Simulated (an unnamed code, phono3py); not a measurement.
# Heat carried by phonons in RbCl (Fm-3m)

Aim: the lattice thermal conductivity of RbCl against temperature, and which phonons carry it.

Experimental results on record:
- thermal conductivity 2.8 W/m/K near room temperature (given in “Combining the AFLOW GIBBS and Elastic Libraries to efficiently and robustly screen thermo-mechanical properties of solids”, 2017, arXiv:1611.05714)

Program: the unnamed code. Level of theory: DFT LDA, scalar-relativistic, plane waves, PAW. Results are calculated unless marked as measured.

Most raw output is cut from this account.

The database entry behind the starting cell differs from later determinations by our own check (about 0.5 % short), so it need not match the best structure at ambient conditions.

### Step 1. The starting structure

The structure is cubic, space group Fm-3m (No. 225). The conventional cell has a = 6.548 Å, b = 6.548 Å, c = 6.548 Å, α = 90.00°, β = 90.00°, γ = 90.00°. Nearest to Rb lie 6 Cl at 3.27 Å. Nearest to Cl lie 6 Rb at 3.27 Å. Farther neighbours and most contacts between anions are not listed.

Structure file:

```cif
data_structure
_symmetry_space_group_name_H-M 'Fm-3m'
_symmetry_Int_Tables_number 225
_cell_length_a 6.5480
_cell_length_b 6.5480
_cell_length_c 6.5480
_cell_angle_alpha 90.000
_cell_angle_beta 90.000
_cell_angle_gamma 90.000
_cell_volume 280.75
loop_
_atom_site_label
_atom_site_type_symbol
_atom_site_symmetry_multiplicity
_atom_site_Wyckoff_symbol
_atom_site_fract_x
_atom_site_fract_y
_atom_site_fract_z
_atom_site_occupancy
Rb1 Rb 4 a 0.00000 0.00000 0.00000 1
Cl1 Cl 4 b 0.50000 0.00000 0.00000 1
```

### Step 2. Probe on a coarse mesh

A cheap single point shows whether the cell is a metal or an insulator and how far it is from rest; that sets the k-mesh and the occupations of what follows.

input.yaml

```yaml
crystal:
  lattice:
    - [0.0, 3.274, 3.274]
    - [3.274, 0.0, 3.274]
    - [3.274, 3.274, 0.0]
  atoms:
    - { symbol: Rb, position: [0.0, 0.0, 0.0] }
    - { symbol: Cl, position: [0.5, 0.5, 0.5] }
kpoints:
  mp_grid: { grid: [6, 6, 6] }
hamiltonian:
  xc: lda
scf:
  occupations: { method: gaussian, width: 0.1 }
output:
  forces: true
  stress: true
  eigenvalues: true
```

The run is started by

```bash
> dft run input.yaml --threads 16 --pin off --max-ram 30720MiB --backend cpu --events-out ev --progress --plain --runs-dir out
```

It took 0.36 s on 16 threads of Arm Neoverse V2, shared host; peak memory 0.34 GiB; 1.5 s of CPU time.

This step gave:

```
pressure          : -1.407 GPa
gap on the k-mesh : 4.595 eV
volume per atom   : 35.09 Å³/atom
```

The start is under -1.4 GPa at this level and looks like an insulator or semiconductor on this mesh.

### Step 3. Finding the static equilibrium

Phonons are second derivatives about a minimum, so cell and atoms are relaxed first, inside the symmetry of the start.

input.yaml, the sections that differ from step 2:

```yaml
scf:
  occupations: { method: gaussian, width: 0.02 }
output:
  forces: true
  stress: true
  eigenvalues: true
  write_density: true
  write_potential: true
  elf: true
  volumetric_format: npy
relax:
  adjacent_minimum: "off"
  f_tol: 0.005
  max_steps: 80
  cell: { stress_tol: 0.05 }
# crystal, kpoints, hamiltonian: as in step 2
```

Wall time 1.5 s (16 threads); peak memory 0.37 GiB.

Step by step:

```
step  energy less that of the first step (eV)  largest force component (eV/Å)  pressure (GPa)  volume (Å³)
   1                                   0.0000                          0.0000           -1.41        70.19
   2                                  -0.0199                          0.0000           -0.72        67.24
   3                                  -0.0253                          0.0000            0.15        64.41
   4                                  -0.0255                          0.0000            0.00        64.83
  5*                                  -0.0255                          0.0000            0.00        64.83
```

Relaxation steps marked * repeat the geometry before them on a plane-wave basis chosen anew for their cell, so energy and pressure can jump there.

Forces are held to the 48 operations that the run works with; a distortion that breaks them can't arise in this run.

```
conventional cell, symmetrised  before  after  change
                         a (Å)   6.548  6.377  -2.6 %
                         b (Å)   6.548  6.377  -2.6 %
                         c (Å)   6.548  6.377  -2.6 %
              volume (Å³/atom)   35.09  32.42  -7.6 %
```

The relaxed structure:

```xyz
2
Lattice="0.0000 3.1885 3.1885 3.1885 0.0000 3.1885 3.1885 3.1885 0.0000" Properties=species:S:1:pos:R:3 pbc="T T T"
Rb    0.0000    0.0000    0.0000
Cl    3.1885    3.1885    3.1885
```

Numbers from this step:

```
pressure          : 0.003831 GPa
gap on the k-mesh : 4.850 eV
volume per atom   : 32.42 Å³/atom
```

Valence density in the ac plane of the conventional cell at fractional y = 0.000, with atoms of Rb and Cl within 0.2 Å of it. It is the smooth field of the valence electrons, not physical close to the nuclei.

Ten even steps from '_' (0.0 e/Å³) to '@' (2.0 e/Å³), each cell a mean:
```
%%@@++..____::##**==%%==..____--%%@@
%%**::______..==####++::______..==%%
--::__________..::--::..________..--
____________________________________
____________________________________
....____________......____________..
++--..________::++**==..______..::==
####--..____::**@@@@%%==..____::++%%
..##++..____--%%%%**@@**..____--##==
==%%==..____--%%@@%%@@++..____::##**
##++::______..==%%%%**::______..==##
--::..________..----::__________..::
____________________________________
____________________________________
....____________......____________..
**==..______..::==++--..________::++
@@%%==..____::++%%####--..____::**@@
**@@**..____--##==..##++..____--%%%%
```
Columns run along a (6.4 Å), rows up along c (6.4 Å), edges of the conventional cell, whose origin can differ from the input's. Atoms in or near the plane, at fractional coordinates: Rb at (0.00, 0.00), Rb at (0.50, 0.50), Cl at (0.50, 0.00), Cl at (0.00, 0.50).

Electrostatic potential energy in the ac plane of the conventional cell at fractional y = 0.000, with atoms of Rb and Cl within 0.2 Å of it. With pseudopotentials it is smooth inside the atoms' cores, unlike the true potential.

Ten even steps from '_' (-95 eV) to '@' (8 eV), each cell a mean:
```
__..##@@@@@@@@**====++%%@@@@@@%%==__
--**%%@@@@@@@@%%****##@@@@@@@@@@##==
%%%%@@@@@@@@@@@@@@@@@@@@@@@@@@@@@@%%
@@@@@@@@@@@@@@@@@@@@@@@@@@@@@@@@@@@@
@@@@@@@@@@@@@@@@@@@@@@@@@@@@@@@@@@@@
@@@@@@@@@@@@@@@@@@@@@@@@@@@@@@@@@@@@
%%%%@@@@@@@@@@%%##**%%@@@@@@@@@@@@%%
++**%%@@@@@@%%**....--%%@@@@@@@@##++
==++%%@@@@@@%%--____..**@@@@@@@@**==
==++%%@@@@@@%%==____..##@@@@@@@@**==
**##@@@@@@@@@@##==--**%%@@@@@@@@%%**
@@@@@@@@@@@@@@@@%%%%%%@@@@@@@@@@@@@@
@@@@@@@@@@@@@@@@@@@@@@@@@@@@@@@@@@@@
@@@@@@@@@@@@@@@@@@@@@@@@@@@@@@@@@@@@
@@@@@@@@@@@@@@@@@@@@@@@@@@@@@@@@@@@@
**%%@@@@@@@@@@@@%%%%%%@@@@@@@@@@%%##
..--%%@@@@@@@@##++++**%%@@@@@@%%**..
__..**@@@@@@@@**====++%%@@@@@@%%--__
```
Columns run along a (6.4 Å; values clipped at the 3rd and 97th percentile), rows up along c (6.4 Å), edges of the conventional cell, whose origin can differ from the input's. Atoms in or near the plane, at fractional coordinates: Rb at (0.00, 0.00), Rb at (0.50, 0.50), Cl at (0.50, 0.00), Cl at (0.00, 0.50).

ELF in the ac plane of the conventional cell at fractional y = 0.000, with atoms of Rb and Cl within 0.2 Å of it. It is the smooth field of the valence electrons, not physical close to the nuclei.

Values, 10 rows by 16 columns, each cell a mean:
```
0.57 0.81 0.76 0.22 0.20 0.71 0.85 0.75 0.69 0.84 0.82 0.42 0.11 0.56 0.84 0.66
0.63 0.55 0.31 0.05 0.10 0.44 0.65 0.72 0.73 0.69 0.55 0.22 0.04 0.19 0.47 0.61
0.25 0.22 0.15 0.05 0.02 0.06 0.12 0.18 0.20 0.15 0.08 0.03 0.02 0.10 0.19 0.24
0.82 0.80 0.67 0.29 0.05 0.29 0.65 0.76 0.77 0.71 0.47 0.10 0.13 0.55 0.77 0.82
0.56 0.81 0.83 0.44 0.11 0.61 0.84 0.54 0.37 0.75 0.78 0.26 0.21 0.74 0.85 0.67
0.69 0.84 0.82 0.42 0.11 0.56 0.84 0.66 0.57 0.81 0.76 0.22 0.20 0.71 0.85 0.75
0.73 0.69 0.55 0.22 0.04 0.19 0.47 0.61 0.63 0.55 0.31 0.05 0.10 0.44 0.65 0.72
0.20 0.15 0.08 0.03 0.02 0.10 0.19 0.24 0.25 0.22 0.15 0.05 0.02 0.06 0.12 0.18
0.77 0.71 0.47 0.10 0.13 0.55 0.77 0.82 0.82 0.80 0.67 0.29 0.05 0.29 0.65 0.76
0.37 0.75 0.78 0.26 0.21 0.74 0.85 0.67 0.56 0.81 0.83 0.44 0.11 0.61 0.84 0.54
```
Columns run along a (6.4 Å), rows up along c (6.4 Å), edges of the conventional cell, whose origin can differ from the input's. Atoms in or near the plane, at fractional coordinates: Rb at (0.00, 0.00), Rb at (0.50, 0.50), Cl at (0.50, 0.00), Cl at (0.00, 0.50).

The relaxation ends with a pressure of 0.00 GPa.

### Step 4. Tight relaxation

The thresholds are tightened for a last relaxation ahead of the phonons, and where mesh or smearing change with them the cell follows.

input.yaml

```yaml
crystal:
  lattice:
    - [0.0, 3.1885406509, 3.1885406509]
    - [3.1885406509, 0.0, 3.1885406509]
    - [3.1885406509, 3.1885406509, 0.0]
  atoms:
    - { symbol: Rb, position: [0.0, 0.0, 0.0] }
    - { symbol: Cl, position: [0.5, 0.5, 0.5] }
kpoints:
  mp_grid: { grid: [6, 6, 6] }
hamiltonian:
  xc: lda
scf:
  occupations: { method: fixed }
output:
  forces: true
  stress: true
  eigenvalues: true
relax:
  adjacent_minimum: "off"
  f_tol: 0.001
  max_steps: 60
  cell: { stress_tol: 0.01 }
```

The job ended after 0.62 s (16 threads; peak memory 0.35 GiB).

Little changed from the start: no atom moved by 0.005 Å and no cell edge by 0.1 %.

Numbers from this step:

| Item | Value |
| --- | --- |
| pressure | 0.003833 GPa |

The residual pressure is 0.0038 GPa, small enough for phonons.

(Part 1 of 2 ends here.)

[Logs are printed without paths, hosts, clocks, repeated set-up lines and the standing remarks that a program may print on its own settings, such as how far it seeks lower states.]

[Hosts, paths, dates, database ids (printed as entryN), source tags and the programs' standing remarks are cut or masked in the printed files.]

[A step with changed settings may run another functional than the one named; its input shows which.]
